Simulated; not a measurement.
# The Ewald energy of rock-salt NiO and its pressure, from ion spheres and a Madelung sum

## Problem

A plane-wave calculation of a crystal lists an Ewald energy among the parts of its total energy. It is the electrostatic energy of the pseudo-ions, taken as point charges in a uniform background that makes the whole neutral. Anyone who checks such an output, or asks why the separate contributions to the stress are so large, needs an independent idea of its size.

The case here is NiO in the rock-salt structure. The Ni pseudo-ion carries the charge of the 3s, 3p, 3d and 4s electrons, the O pseudo-ion that of 2s and 2p. The volume is computed, from a relaxation whose starting structure was taken from the Materials Project.

| quantity | symbol | value | unit | origin |
| --- | --- | --- | --- | --- |
| volume an atom | V_a | 8.7281 | Å³ | computed [1] |
| valence charge of the Ni pseudo-ion | Z_1 | 18 | e | property of the data set used in the run |
| valence charge of the O pseudo-ion | Z_2 | 6 | e | property of the data set used in the run |

[1] Computed: unnamed code, plane-wave PAW DFT, PBEsol; relaxation of a reference phase for chemical potentials.

Constants: e^2/4πε_0 = 14.4 eV Å; 160.22 GPa per eV/Å³.

1. Split the two charges into a part common to all sites and an alternating part, and show that the two parts don't interact.
2. Estimate the energy of the common part by replacing each atomic cell with a neutral sphere.
3. Find the energy of the alternating part from a Madelung sum done by hand.
4. Find the total energy an atom and the pressure it exerts.

## Solution

### Two lattices in place of one

A plane-wave code drops the G = 0 terms of the ion-ion, ion-electron and electron-electron energies. For the ions alone this amounts to adding a uniform background of opposite charge.

Without regard to species, the sites of rock salt form a simple cubic array. Each charge is written as Z̄ ± Δ:

Z̄ = (Z₁ + Z₂)/2 = (18 + 6)/2 = 12.00 e

Δ = |Z₁ − Z₂|/2 = |18 − 6|/2 = 6.000 e

All sites of the array are equivalent, so the charges Z̄ and their background produce the same potential at each of them. The charges +Δ and −Δ sit in this potential in equal numbers, and their energies in it cancel. The energy is therefore that of equal charges Z̄ in the background plus that of a rock-salt lattice of charges ±Δ.

### The common charge in its sphere

The cubic cell around each ion is replaced by a sphere of the same volume. This is the one physical approximation of the estimate. Its radius is

r_s = (3V_a/4π)^(1/3) = (3 × 8.7281 Å³/(4 × π))^(1/3) = 1.2773 Å

An ion with its sphere of background is neutral and spherically symmetric, so it has no field outside, and separate spheres don't interact. What remains is the energy within one sphere. The potential at the centre of a uniformly charged sphere is 3/2 of that at its surface, which gives the attraction

E₁ = −(3/2) Z̄²e²/(4πε₀r_s) = −1.5 × 12.00² × 14.400 eV Å/1.2773 Å = −2435.1 eV

The repulsion of the background within itself is

E₂ = +(3/5) Z̄²e²/(4πε₀r_s) = 0.6 × 12.00² × 14.400 eV Å/1.2773 Å = 974.05 eV

Together they carry the factor −9/10 and amount to −1461.05 eV.

### The alternating charge

The nearest-neighbour distance of the simple cubic array is

r₀ = V_a^(1/3) = (8.7281 Å³)^(1/3) = 2.059 Å

The Madelung constant α_M is the sum of ±r₀/distance over all neighbours of one ion, with the plus sign for opposite charges. Evjen's method makes it converge quickly by cutting out a neutral cube, here of half-edge 2r₀. Ions on its faces, edges and corners count by the fraction that lies inside: ½, ¼ and ⅛.

Evjen sum over the neutral cube of half-edge 2r₀: ions on faces, edges and corners count ½, ¼, ⅛; term = sign × number × weight/distance (pure mathematics):

| shell | number | weight | sign | distance/r₀ | term |
| --- | --- | --- | --- | --- | --- |
| (1,0,0) | 6 | 1 | 1 | 1.000 | 6.000 |
| (1,1,0) | 12 | 1 | −1 | 1.414 | −8.485 |
| (1,1,1) | 8 | 1 | 1 | 1.732 | 4.619 |
| (2,0,0) | 6 | 0.5000 | −1 | 2.000 | −1.500 |
| (2,1,0) | 24 | 0.5000 | 1 | 2.236 | 5.367 |
| (2,1,1) | 24 | 0.5000 | −1 | 2.449 | −4.899 |
| (2,2,0) | 12 | 0.2500 | −1 | 2.828 | −1.061 |
| (2,2,1) | 24 | 0.2500 | 1 | 3.000 | 2.000 |
| (2,2,2) | 8 | 0.1250 | −1 | 3.464 | −0.2887 |

The products of sign, number and weight add up to +1, which balances the central ion and confirms that the cube is neutral. The last column adds up to α_M = 1.752, a quarter of a per cent above the converged lattice sum.

The energy of a pair is −α_M Δ²e²/(4πε₀r₀), and half of it belongs to each atom:

E₃ = −½ α_M Δ²e²/(4πε₀r₀) = −0.5 × 1.752 × 6.000² × 14.400 eV Å/2.059 Å = −220.55 eV

### Total energy and pressure

E = E₁ + E₂ + E₃ = −2435.1 + 974.05 − 220.55 = −1681.6 eV an atom

Every contribution varies as one over a length, so E ∝ V^(−1/3), and the pressure follows:

P = −dE/dV = E/(3V_a)

P = −1681.6 eV/(3 × 8.7281 Å³) × 160.22 GPa/(eV/Å³) = −10290 GPa

The negative sign means that this term pulls the crystal together.

### Against the full lattice sum

The reference is the Ewald sum of the run itself, an exact evaluation for the same point charges at the same volume. The settings of the run affect it only through that volume.

The runs behind the computed values (settings):

| task | program | k mesh | cutoff | occupations | volume an atom (Å³) |
| --- | --- | --- | --- | --- | --- |
| relaxation | unnamed code | 11×11×11 | 420 eV | fermi-dirac 0.01 eV | 8.7280 |

| quantity | model | reference value | unit | model less reference |
| --- | --- | --- | --- | --- |
| electrostatic energy an atom, against the Ewald sum of the run | −1681.6 | −1648.7 (a) | eV | −33 (−2.0 %) |

(a) Full calculation, as in [1].

The estimate is too low by 33 eV, or 2.0 %. The sign is the expected one: for equal point charges in a uniform background, the ion-sphere value is a lower bound (the Lieb–Narnhofer bound). For a simple cubic array, whose cell is a cube, the sphere is known to lie about two per cent too low. On the common part this makes roughly 30 eV. The truncated Madelung sum adds about half an electronvolt in the same direction. The two causes account for the miss.

Since the exact sum scales with volume in the same way, the pressure is also about 2 % too strongly negative, roughly 200 GPa.

### What the number can be used for

The estimate is good enough to recognise a wrong charge or volume in an output. It can't replace the lattice sum in a total energy, because even half a per cent of this term is far larger than the energy differences between crystal structures.

Nor is the pressure one that a gauge could read. The Hartree and ion-electron terms together cancel most of it, and the kinetic and exchange-correlation energy of the electrons balances the rest. Only the sum of the three electrostatic terms is free of the convention for G = 0.

The Ewald term also depends on which electrons are counted as valence. A Ni data set with ten valence electrons in place of eighteen would lower Z̄ from 12 to 8 and Δ from 6 to 2, and the term would fall to less than half, though the crystal is the same.

### The limiting input

For a given pair of data sets the charges are exact integers, so the volume is the only uncertain input. It enters weakly: E ∝ V_a^(−1/3) and P ∝ V_a^(−4/3).

A doubt of a few per cent in the volume is realistic for a semilocal functional in a magnetic transition-metal oxide, the more so as a two-atom cell has no room for the antiferromagnetic order of NiO. A change of 3 %, for example, shifts the energy by 1 %, some 17 eV, and the pressure by 4 %. This matters when the result is carried over to the real crystal. In the comparison above both sides share the same volume, and there the limit is set by the sphere that stands in for the cube.

The run (cell relaxation, PBEsol, spin-polarised, NiO, 2 atoms, k-mesh 11×11×11, cutoff 420 eV) took 21 s on 1 thread of Arm Neoverse V2, shared host.
